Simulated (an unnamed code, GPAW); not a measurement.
# Optical response of a layer of HfZrBr2 (model structure), part 2 of 2

A sheet has no bulk dielectric constant, so the results for HfZrBr2 (model structure) are given per area. The cell was made here by substitution or stacking, whether or not such a phase is known. The cell is first relaxed with the unnamed code.

GPAW 26.7.0; DFT, RPBE, plane-wave PAW (GPAW data sets), scalar-relativistic, RPA, optical limit.

So far: The structure; Relaxation.

## 3. Ground state

First the ground state: is it a metal or has it a gap?

This step: DFT, RPBE, plane-wave PAW (GPAW data sets), scalar-relativistic, ground state (GPAW 26.7.0).

The cell differs from the one that the last finished run ended in (c 36.483 → 22.341 Å).

gs.py reads:

```python
from ase import Atoms
from ase.dft.bandgap import bandgap
from gpaw import GPAW, PW, FermiDirac

atoms = Atoms(['Hf', 'Zr', 'Br', 'Br'],
              cell=[[3.470738430634, 0.000000002893, 0.000000000000],
                    [-1.735369217823, 3.005747649374, 0.000000000000],
                    [0.000000000000, 0.000000000000, 22.341300550000]],
              scaled_positions=[[1.000000000000, 1.000000000000, 0.554058987500],
                                [0.333333333333, 0.666666666667, 0.444910981400],
                                [1.000000000000, 1.000000000000, 0.357379032000],
                                [0.333333333333, 0.666666666667, 0.642620968000]],
              pbc=[True, True, False])
atoms.calc = GPAW(mode=PW(450), xc='RPBE', kpts={'size': (7, 7, 1), 'gamma': True},
                  occupations=FermiDirac(0.05), maxiter=150, txt='gs.txt')
print('energy (eV)', atoms.get_potential_energy())
print('Fermi level (eV)', atoms.calc.get_fermi_level())
print('valence electrons', atoms.calc.get_number_of_electrons())
print('gap (eV)', bandgap(atoms.calc, output=None)[0])
print('direct gap (eV)', bandgap(atoms.calc, direct=True, output=None)[0])
atoms.calc.write('gs.gpw')
```

Launch:

```console
> OMP_NUM_THREADS=1 python gs.py
```

Numbers of over 12 decimals in the logs are rounded to 6 here.

The log of the run:

```text
__  _  _
 | _ |_)|_||  |
 |__||  | ||/\| - 26.7.0

Versions:
  Python: 3.12.14
  ASE:    3.29.0
  Numpy:  2.5.5
  Scipy:  1.18.1
  Libxc:  7.0.0

Input parameters:
  mode=PW(ecut=450.000000),
  kpts=MonkhorstPack(size=(7, 7, 1), gamma=True),
  maxiter=150,
  occupations=Occupations(name='fermi-dirac', width=0.05, fixmagmom=False),
  xc=XC(name='RPBE')

Diagonalizing LCAO Hamiltonian
Converting LCAO to pw mode

       Br

            Hf

       Zr

            Br

Atoms  # Å, Bohr magnetons
|   | symbol |         x |        y |         z |    initial magnetic moments |
| 0 |     Hf |  1.735369 | 3.005748 | 12.378398 | ( 0.0000,  0.0000,  0.0000) |
| 1 |     Zr | -0.000000 | 2.003832 |  9.939890 | ( 0.0000,  0.0000,  0.0000) |
| 2 |     Br |  1.735369 | 3.005748 |  7.984312 | ( 0.0000,  0.0000,  0.0000) |
| 3 |     Br | -0.000000 | 2.003832 | 14.356988 | ( 0.0000,  0.0000,  0.0000) |

Unit cell  # Å
| periodic |         x |        y |         z |   lengths |     angles |
|      yes |  3.470738 | 0.000000 |  0.000000 |  3.470738 |  90.000000 |
|      yes | -1.735369 | 3.005748 |  0.000000 |  3.470738 |  90.000000 |
|       no |  0.000000 | 0.000000 | 22.341301 | 22.341301 | 120.000000 |

Number of symmetries: 6
Symmetry operations  # r_c * U_cc + t_c -> r_c
|   | kind |            matrix            |
| 0 |  σ   |  1, 1, 0,  0,-1, 0,  0, 0, 1 |
| 1 |  E   |  1, 0, 0,  0, 1, 0,  0, 0, 1 |
| 2 |  C3  |  0, 1, 0, -1,-1, 0,  0, 0, 1 |
| 3 |  σ   |  0,-1, 0, -1, 0, 0,  0, 0, 1 |
| 4 |  σ   | -1, 0, 0,  1, 1, 0,  0, 0, 1 |
| 5 |  C3  | -1,-1, 0,  1, 0, 0,  0, 0, 1 |

BZ-sampling:
  Number of BZ points: 49
  Number of IBZ points: 8

  Monkhorst-Pack size: [7, 7, 1]
  Monkhorst-Pack shift: [0, 0, 0]

K-points  # in reciprocal-cell coordinates
|   |                                coordinates |     weight |
| 0 | (  0.00000000,   0.00000000,   0.00000000) | 0.02040816 |
| 1 | (  0.14285714,   0.00000000,   0.00000000) | 0.12244898 |
| 2 | (  0.28571429,  -0.14285714,   0.00000000) | 0.12244898 |
| 3 | (  0.28571429,   0.00000000,   0.00000000) | 0.12244898 |
| 4 | (  0.42857143,  -0.14285714,   0.00000000) | 0.24489796 |
| 5 | (  0.42857143,   0.00000000,   0.00000000) | 0.12244898 |
| 6 | (  0.42857143,   0.28571429,   0.00000000) | 0.12244898 |
| 7 | (  0.42857143,   0.42857143,   0.00000000) | 0.12244898 |

Plane wave coefficients: 5094
Cutoff: 450.000000 eV

Spin-components: 1 (collinear spins)
Bands:           27
Projectors:      22
Spin-degeneracy: 2
Datatype:        complex128

Parallelization:
  kpt:    1
  domain: 1
  band:   1

Density:
  Valence electrons: 38.0
  Components: 1
  Grid points: [ 18  18 112]
  Charge: 0.0  # |e|

Potential:
  Grid points: [ 18  18 112]

species:
  Hf:
    name:    Hafnium
    id:
    Z:       72.0
    valence: 12
    core:    60
    charge:  0.0  # [|e|]
    compensation charges:
      type: gauss
      rc: 0.41  # [Å]
      lmax: 2
    cutoffs:
      filter: 2.36  # [Å]
      core: 4.02  # [Å]
    projectors
    | kind |    occ | energy [eV] | rcut [Å] |
    |   5s |  2.000 |     -66.835 |    1.397 |
    |   6s |  2.000 |      -5.043 |    1.397 |
    |   5p |  6.000 |     -35.601 |    1.307 |
    |   6p |  0.000 |      -1.407 |    1.307 |
    |   5d |  2.000 |      -2.651 |    1.334 |
    |    d |        |      24.560 |    1.334 |

    Using partial waves for Hf as LCAO basis

  Zr:
    name:    Zirconium
    id:
    Z:       40.0
    valence: 12
    core:    28
    charge:  0.0  # [|e|]
    compensation charges:
      type: gauss
      rc: 0.40  # [Å]
      lmax: 2
    cutoffs:
      filter: 2.39  # [Å]
      core: 1.59  # [Å]
    projectors
    | kind |    occ | energy [eV] | rcut [Å] |
    |   4s |  2.000 |     -54.482 |    1.323 |
    |   5s |  2.000 |      -4.384 |    1.323 |
    |   4p |  6.000 |     -32.476 |    1.334 |
    |   5p |  0.000 |      -1.468 |    1.334 |
    |   4d |  2.000 |      -3.570 |    1.244 |
    |    d |        |      23.642 |    1.244 |

    Using partial waves for Zr as LCAO basis

  Br:
    name:    Bromine
    id:
    Z:       35.0
    valence: 7
    core:    28
    charge:  0.0  # [|e|]
    compensation charges:
      type: gauss
      rc: 0.35  # [Å]
      lmax: 2
    cutoffs:
      filter: 1.98  # [Å]
      core: 2.38  # [Å]
    projectors
    | kind |    occ | energy [eV] | rcut [Å] |
    |   4s |  2.000 |     -20.068 |    1.111 |
    |   4p |  5.000 |      -7.830 |    1.111 |
    |    s |        |       7.144 |    1.111 |
    |    p |        |      19.381 |    1.111 |
    |    d |        |       0.000 |    1.111 |

    Using partial waves for Br as LCAO basis

Reference energy: -649617.254802  # eV

eigensolver:
  PPCG
  Converge bands: occupied
  niter=2

density mixing:
  MSR1-Mixer
  Pratt-step length: 0.05
  Maximum mixing coefficient: 0.75
  Old densities: 10
  SVD Regularization: 0.005
  Good broyden scale: 1.0
  Trust region scale: 1.0
  Backstep threshold: 4.0
  History deletion threshold: 6.0
  Fourier metric: weight=20.0, sigma=0.015

occupation numbers:
  Fermi-Dirac:
    width: 0.0500  # eV

poisson solver:
  ecut: 3600.000000  # eV

xc functional:
  name: RPBE with 2 nearest neighbor stencil

convergence criteria:
- Maximum [total energy] change in last 3 cyles: 0.0005 eV / valence electron
- Maximum integral of absolute [dens]ity change: 0.0001 electrons / valence electron
- Maximum integral of absolute [eigenst]ate change: 4e-08 eV^2 / valence electron
maximum number of iterations: 150

SCF iterations
|iter     |      energy | eigst |  dens |
|iter:   1||  -21.616800 | -0.04 |       |
|iter:   2||  -21.026205 | -1.44 | -1.16 |
|iter:   3||  -20.705598 | -1.26 | -1.26 |
|iter:   4||  -20.424727 | -1.51 | -1.35 |
|iter:   5||  -20.372921 | -1.96 | -1.59 |
|iter:   6||  -20.379554 | -2.82 | -1.98 |
|iter:   7||  -20.381363c| -3.49 | -2.39 |
|iter:   8||  -20.380626c| -3.97 | -2.84 |
|iter:   9||  -20.380709c| -4.68 | -3.15 |
|iter:  10||  -20.380676c| -5.54 | -3.77 |
|iter:  11||  -20.380681c| -6.04 | -4.26c|
|iter:  12||  -20.380679c| -6.55 | -4.99c|
|iter:  13||  -20.380679c| -6.99 | -5.64c|
|iter:  14||  -20.380680c| -7.45c| -6.04c|

Converged in 14 steps
Energy contributions relative to reference atoms: (reference = -649617.254802)

Energy contributions:
  Kinetic:          17.399643
  Coulomb:         -18.856498
  Zero:             -0.292430
  External:          0.000000
  Xc:              -18.621117
  Entropy:          -0.020555
  Spinorbit:         0.000000
  ----------------------------
  Free energy:     -20.390957
  Extrapolated:    -20.380680

dipole moment: (34.682224, -20.023813, 0.012294)  # |e|*Ang

Fermi level: 0.920
Eigenvalues  # (at kpt = [0.000, 0.000, 0.000])
| band index |      eig [eV] | occ [0-2] |
|          0 |       -61.736 |     2.000 |
|        ... |               |           |
|         10 |        -5.706 |     2.000 |
|         11 |        -4.895 |     2.000 |
|         12 |        -2.071 |     2.000 |
|         13 |        -2.071 |     2.000 |
|         14 |        -1.957 |     2.000 |
|         15 |        -1.957 |     2.000 |
|         16 |        -1.925 |     2.000 |
|         17 |        -0.780 |     2.000 |
|         18 |         1.493 |     0.000 |
|         19 |         1.493 |     0.000 |
|         20 |         1.811 |     0.000 |
|         21 |         1.877 |     0.000 |
|         22 |         1.877 |     0.000 |
|         23 |         3.641 |     0.000 |
|         24 |         3.641 |     0.000 |
|         25 |         4.128 |     0.000 |
|         26 |         4.128 |     0.000 |

No gap
No difference between direct/indirect transitions
vacuum-level: 4.809  # V

--- standard output ---
energy (eV) -20.380680
Fermi level (eV) 0.919792
valence electrons 38.0
gap (eV) 0.0
direct gap (eV) 0.0
```

Read-outs, printed or worked out from the files:

```
energy       : -20.38 eV
Fermi energy : 0.9198 eV
electrons    : 38
```

There are states at the Fermi level within the smearing, so the occupations stay smeared and the carriers get a Drude term.

## 4. Bands for the response

The response needs many more empty bands than the density does.

This step: DFT, RPBE, plane-wave PAW (GPAW data sets), scalar-relativistic, bands at fixed density (GPAW 26.7.0).

nscf.py reads:

```python
from ase.dft.bandgap import bandgap
from gpaw import GPAW, FermiDirac

calc = GPAW('gs.gpw').fixed_density(kpts={'size': (30, 30, 1), 'gamma': True}, nbands=68, convergence={'bands': 62},
                                    occupations=FermiDirac(0.05), txt='nscf.txt')
print('gap (eV)', bandgap(calc, output=None)[0])
print('direct gap (eV)', bandgap(calc, direct=True, output=None)[0])
print('top band over the Fermi level (eV)', min(calc.get_eigenvalues(kpt=k)[61] for k in range(len(calc.get_ibz_k_points()))) - calc.get_fermi_level())
calc.write('full.gpw', mode='all')
```

Launch:

```console
> OMP_NUM_THREADS=1 python nscf.py
```

The log of the run:

```text
Diagonalizing LCAO Hamiltonian
Converting LCAO to pw mode
convergence criteria:
- Maximum integral of absolute [eigenst]ate change: 4e-08 eV^2 / valence electron
maximum number of iterations: 150

SCF iterations
|iter     |      energy | eigst |  dens |
|iter:   1||             | +3.23 |       |
|iter:   2||             | +2.06 |       |
|iter:   3||             | +1.08 |       |
|iter:   4||             | +0.09 |       |
|iter:   5||             | -0.63 |       |
|iter:   6||             | -1.21 |       |
|iter:   7||             | -1.81 |       |
|iter:   8||             | -2.38 |       |
|iter:   9||             | -2.97 |       |
|iter:  10||             | -3.48 |       |
|iter:  11||             | -4.03 |       |
|iter:  12||             | -4.52 |       |
|iter:  13||             | -5.07 |       |
|iter:  14||             | -5.53 |       |
|iter:  15||             | -5.93 |       |
|iter:  16||             | -6.24 |       |
|iter:  17||             | -6.43 |       |
|iter:  18||             | -6.59 |       |
|iter:  19||             | -6.71 |       |
|iter:  20||             | -6.84 |       |
|iter:  21||             | -6.98 |       |
|iter:  22||             | -7.16 |       |
|iter:  23||             | -7.23 |       |
|iter:  24||             | -7.47c|       |
SCF steps: 24
  __  _  _
 | _ |_)|_||  |
 |__||  | ||/\| - 26.7.0

Versions:
  Python: 3.12.14
  ASE:    3.29.0
  Numpy:  2.5.5
  Scipy:  1.18.1
  Libxc:  7.0.0

Input parameters:
  mode=PW(ecut=450.000000),
  convergence={'bands': 62},
  gpts=array([ 18,  18, 112]),
  kpts=MonkhorstPack(size=(30, 30, 1), gamma=True),
  maxiter=150,
  nbands=68,
  occupations=Occupations(name='fermi-dirac', width=0.05, fixmagmom=False),
  parallel={},
  xc=XC(name='RPBE')

--- standard output ---
gap (eV) 0.0
direct gap (eV) 0.0
top band over the Fermi level (eV) 16.334565
```

## 5. Dielectric function, RPA

Transitions between filled and empty bands, summed over the zone, give the optical response, so mesh, band count and broadening shape it.

The induced potential is part of this response.

This step: DFT, RPBE, plane-wave PAW (GPAW data sets), scalar-relativistic, RPA, optical limit (GPAW 26.7.0).

df.py reads:

```python
from gpaw.response.df import DielectricFunction

df = DielectricFunction('full.gpw', frequencies={'type': 'nonlinear', 'domega0': 0.03, 'omega2': 8},
                        ecut=30,
                        eta=0.1,
                        nbands=62,
                        truncation='2D',
                        rate=0.05,
                        txt='df.txt')
for direction in ['x', 'z']:
    df.get_polarizability(xc='RPA', direction=direction, filename=f'df_{direction}.csv')
```

Launch:

```console
> OMP_NUM_THREADS=1 python df.py
```

The log of the run:

```text
Using integrator: PointIntegrator
NonLinearFrequencyDescriptor(from 0.000 to 82.780 eV, 523 points)
Nonperiodic BCs:  [False False  True]
Using integrator: PointIntegrator
NonLinearFrequencyDescriptor(from 0.000 to 82.780 eV, 523 points)
Nonperiodic BCs:  [False False  True]
Using integrator: PointIntegrator

Calculating chi0 body with:
    Ground state adapter containing:
    Number of spins: 1
    Number of kpoints: 900
    Number of irreducible kpoints: 91
    Number of completely occupied states: 18
    Number of partially occupied states: 21

    Linear response parametrization:
    q_c: [0.0, 0.0, 0.0]
    Number of frequency points: 523
    Planewave cutoff: 30.0
    Number of bands: 62
    Number of planewaves: 97
    Broadening (eta): 0.1

Integrating chi0 body.

Symmetries of q_c:
    Direct symmetries (Uq -> q): 6
    Indirect symmetries (TUq -> q): 6
In total 12 allowed symmetries.

91 groups of equivalent kpoints. 89.888889% reduction.

Integral kind: spectral function

Calculating chi0 optical extensions with:
    Ground state adapter containing:
    Number of spins: 1
    Number of kpoints: 900
    Number of irreducible kpoints: 91
    Number of completely occupied states: 18
    Number of partially occupied states: 21

    Linear response parametrization:
    Number of frequency points: 523
    Planewave cutoff: 30.0
    Number of bands: 62
    Number of planewaves: 97
    Broadening (eta): 0.1
Integrating chi0 head and wings.

Symmetries of q_c:
    Direct symmetries (Uq -> q): 6
    Indirect symmetries (TUq -> q): 6
In total 12 allowed symmetries.

91 groups of equivalent kpoints. 89.888889% reduction.

Integral kind: spectral function wings

Calculating drude chi0 with:
    Number of frequency points:523
    Plasma frequency decay rate: 0.05 eV

    Ground state adapter containing:
    Number of spins: 1
    Number of kpoints: 900
    Number of irreducible kpoints: 91
    Number of completely occupied states: 18
    Number of partially occupied states: 21

Symmetries of q_c:
    Direct symmetries (Uq -> q): 6
    Indirect symmetries (TUq -> q): 6
In total 12 allowed symmetries.

91 groups of equivalent kpoints. 89.888889% reduction.

Integral kind: intraband
Plasma frequency:
[[1.58+0.j 0.  +0.j 0.  +0.j]
 [0.  +0.j 1.58+0.j 0.  +0.j]
 [0.  +0.j 0.  +0.j 0.02+0.j]]
```

Numbers from this step:

```
strongest absorbance peak : 4.372 eV
peak absorbance           : 15.73 %
```

Some rows of df_x.csv (energy; Re and Im without local fields; Re and Im with them):

```text
0.000000, 1801.063217, 0.000000, 1800.675197, 0.000000
0.460735, -6.551607, 10.570408, -6.891696, 10.559660
0.943989, 4.688711, 13.156343, 4.213928, 13.158075
1.451455, 4.805249, 8.856727, 4.484641, 8.693691
1.984998, -2.375212, 9.699473, -2.261591, 9.742602
2.546682, -0.559099, 3.987367, -1.101617, 3.953804
3.138794, 1.684603, 2.654770, 1.258269, 2.419985
3.763875, 3.026885, 4.033589, 2.464702, 3.645687
4.424758, -0.513264, 5.504401, 0.268888, 6.493417
5.124608, 0.673587, 2.834135, 0.259169, 2.966457
5.866977, 1.111674, 3.687440, 0.694386, 3.605390
6.655862, 0.263984, 3.329861, -0.391739, 3.250300
7.495775, -0.278192, 3.566957, -0.763556, 3.069534
8.391833, -0.496855, 3.566054, -0.413386, 2.843208
9.349861, -0.442227, 2.288838, -0.656826, 1.967474
10.376517, -0.734390, 2.966448, -0.578383, 2.194648
11.479449, -0.781664, 2.148611, -0.721168, 1.523479
12.667487, -1.452602, 1.950300, -0.868880, 1.533635
13.950874, -1.467140, 1.425838, -0.813191, 1.275511
15.341572, -1.270746, 0.841467, -0.846867, 0.896367
```

The absorbance of the free sheet, E ∥ x has structure finer than the step of the table below, so its rows give means over 0.5 eV, whole bins alone (the curve runs from 0.305 to 16.2 eV). Peaks (eV: height): 1.84: 12.7, 4.38: 15.7, 6.39: 13.6, 7.10: 13.9, 8.45: 13.3, 10.52: 13.1.

Table of absorbance of the free sheet, E ∥ x by photon energy; means over each step:

| photon energy (eV) | absorbance of the free sheet, E ∥ x (%) |
| --- | --- |
| 1.0 | 6.65 |
| 1.5 | 8.69 |
| 2.0 | 10.6 |
| 2.5 | 6.49 |
| 3.0 | 4.93 |
| 3.5 | 6.48 |
| 4.0 | 9.86 |
| 4.5 | 13.5 |
| 5.0 | 9.38 |
| 5.5 | 10.3 |
| 6.0 | 12.5 |
| 6.5 | 12.8 |
| 7.0 | 13.0 |
| 7.5 | 12.5 |
| 8.0 | 10.9 |
| 8.5 | 12.5 |
| 9.0 | 10.9 |
| 9.5 | 10.3 |
| 10.0 | 11.6 |
| 10.5 | 12.7 |
| 11.0 | 10.6 |
| 11.5 | 10.1 |
| 12.0 | 10.6 |
| 12.5 | 11.0 |
| 13.0 | 10.2 |
| 13.5 | 9.86 |
| 14.0 | 10.3 |
| 14.5 | 9.37 |
| 15.0 | 7.61 |
| 15.5 | 7.91 |

The Im polarisability per area has structure finer than the step of the table below, so its rows give means over 0.5 eV, whole bins alone (the curve runs from 0.305 to 16.2 eV). Peaks (eV: height): E ∥ x 0.91: 13.2, 1.80: 12.6, 4.38: 6.75.

The Im polarisability per area by photon energy; means over each step:

| photon energy (eV) | E ∥ x (Å) | E ∥ z (Å) |
| --- | --- | --- |
| 1.0 | 11.3 | 0.00262 |
| 1.5 | 9.93 | 0.00439 |
| 2.0 | 9.58 | 0.00683 |
| 2.5 | 4.42 | 0.00657 |
| 3.0 | 2.73 | 0.0141 |
| 3.5 | 3.11 | 0.0173 |
| 4.0 | 4.31 | 0.0204 |
| 4.5 | 5.54 | 0.0325 |
| 5.0 | 3.27 | 0.0450 |
| 5.5 | 3.30 | 0.0512 |
| 6.0 | 3.77 | 0.0493 |
| 6.5 | 3.58 | 0.0626 |
| 7.0 | 3.37 | 0.0819 |
| 7.5 | 3.02 | 0.0800 |
| 8.0 | 2.41 | 0.0648 |
| 8.5 | 2.66 | 0.0975 |
| 9.0 | 2.15 | 0.151 |
| 9.5 | 1.90 | 0.187 |
| 10.0 | 2.07 | 0.249 |
| 10.5 | 2.18 | 0.252 |
| 11.0 | 1.70 | 0.259 |
| 11.5 | 1.54 | 0.253 |
| 12.0 | 1.56 | 0.237 |
| 12.5 | 1.57 | 0.268 |
| 13.0 | 1.38 | 0.290 |
| 13.5 | 1.28 | 0.345 |
| 14.0 | 1.29 | 0.428 |
| 14.5 | 1.13 | 0.477 |
| 15.0 | 0.866 | 0.577 |
| 15.5 | 0.873 | 0.608 |

The Re polarisability per area by photon energy:

| photon energy (eV) | E ∥ x (Å) | E ∥ z (Å) |
| --- | --- | --- |
| 0.5 | -3.69 | 0.595 |
| 1.0 | 3.12 | 0.600 |
| 1.5 | 4.91 | 0.604 |
| 2.0 | -2.30 | 0.607 |
| 2.5 | -1.34 | 0.612 |
| 3.0 | 0.614 | 0.625 |
| 3.5 | 2.31 | 0.626 |
| 4.0 | 2.92 | 0.638 |
| 4.5 | -0.425 | 0.653 |
| 5.0 | -0.0858 | 0.665 |
| 5.5 | 0.961 | 0.651 |
| 6.0 | 0.659 | 0.673 |
| 6.5 | -0.307 | 0.682 |
| 7.0 | 0.0211 | 0.692 |
| 7.5 | -0.768 | 0.684 |
| 8.0 | -0.450 | 0.730 |
| 8.5 | -0.735 | 0.777 |
| 9.0 | -0.796 | 0.799 |
| 9.5 | -0.613 | 0.797 |
| 10.0 | -0.497 | 0.787 |
| 10.5 | -0.720 | 0.769 |
| 11.0 | -0.895 | 0.738 |
| 11.5 | -0.714 | 0.772 |
| 12.0 | -0.761 | 0.776 |
| 12.5 | -0.798 | 0.813 |
| 13.0 | -0.935 | 0.866 |
| 13.5 | -0.848 | 0.930 |
| 14.0 | -0.831 | 0.909 |
| 14.5 | -1.10 | 0.963 |
| 15.0 | -0.937 | 0.918 |
| 15.5 | -0.898 | 0.941 |
| 16.0 | -0.937 | 0.945 |

## 6. Summary of results

| Item | Value |
| --- | --- |
| strongest absorbance peak | 4.37 eV |
| peak absorbance | 15.7 % |

In words: At this level (RPBE, RPA) the HfZrBr2 sheet is metallic or nearly so and absorbs 7.9 % of green light at normal incidence. In the base run the highest peak of the absorbance, the carriers’ rise at the lowest energies apart, is 15.7 % of normally incident light, at 4.37 eV (E ∥ x, up to 16 eV). The carriers' damping of 0.05 eV is typed, not computed; it shapes the response at the lowest energies. The run has no spin polarisation; magnetic order or correlation, untested here, could change the spectrum. Spin-orbit coupling is left out although heavy atoms are present. The sum runs over mesh points, so small or evenly spaced maxima can still be ripples of the mesh. The curves end at 16 eV, about where the summed bands run out. GPAW gives the polarisability directly, with the Coulomb interaction cut off across the sheet. In this version of GPAW the matrix elements of the optical limit are incomplete, which can lower ε − 1 by up to a tenth where first-row anions or d states rule, and shift it by more in d metals. GPAW's carrier term has the form −ωp²/(ω + i·rate)², which damps like twice the rate and fails at low energy, so the curves leave the lowest energies out.

[Machine, clock and banner lines and Python warnings are left out of the logs.]

[Logs are printed without paths, hosts, clocks, repeated set-up lines and the standing remarks that a program may print on its own settings, such as how far it seeks lower states.]

[Hosts, paths, dates, database ids (printed as entryN), source tags and the programs' standing remarks are cut or masked in the printed files.]
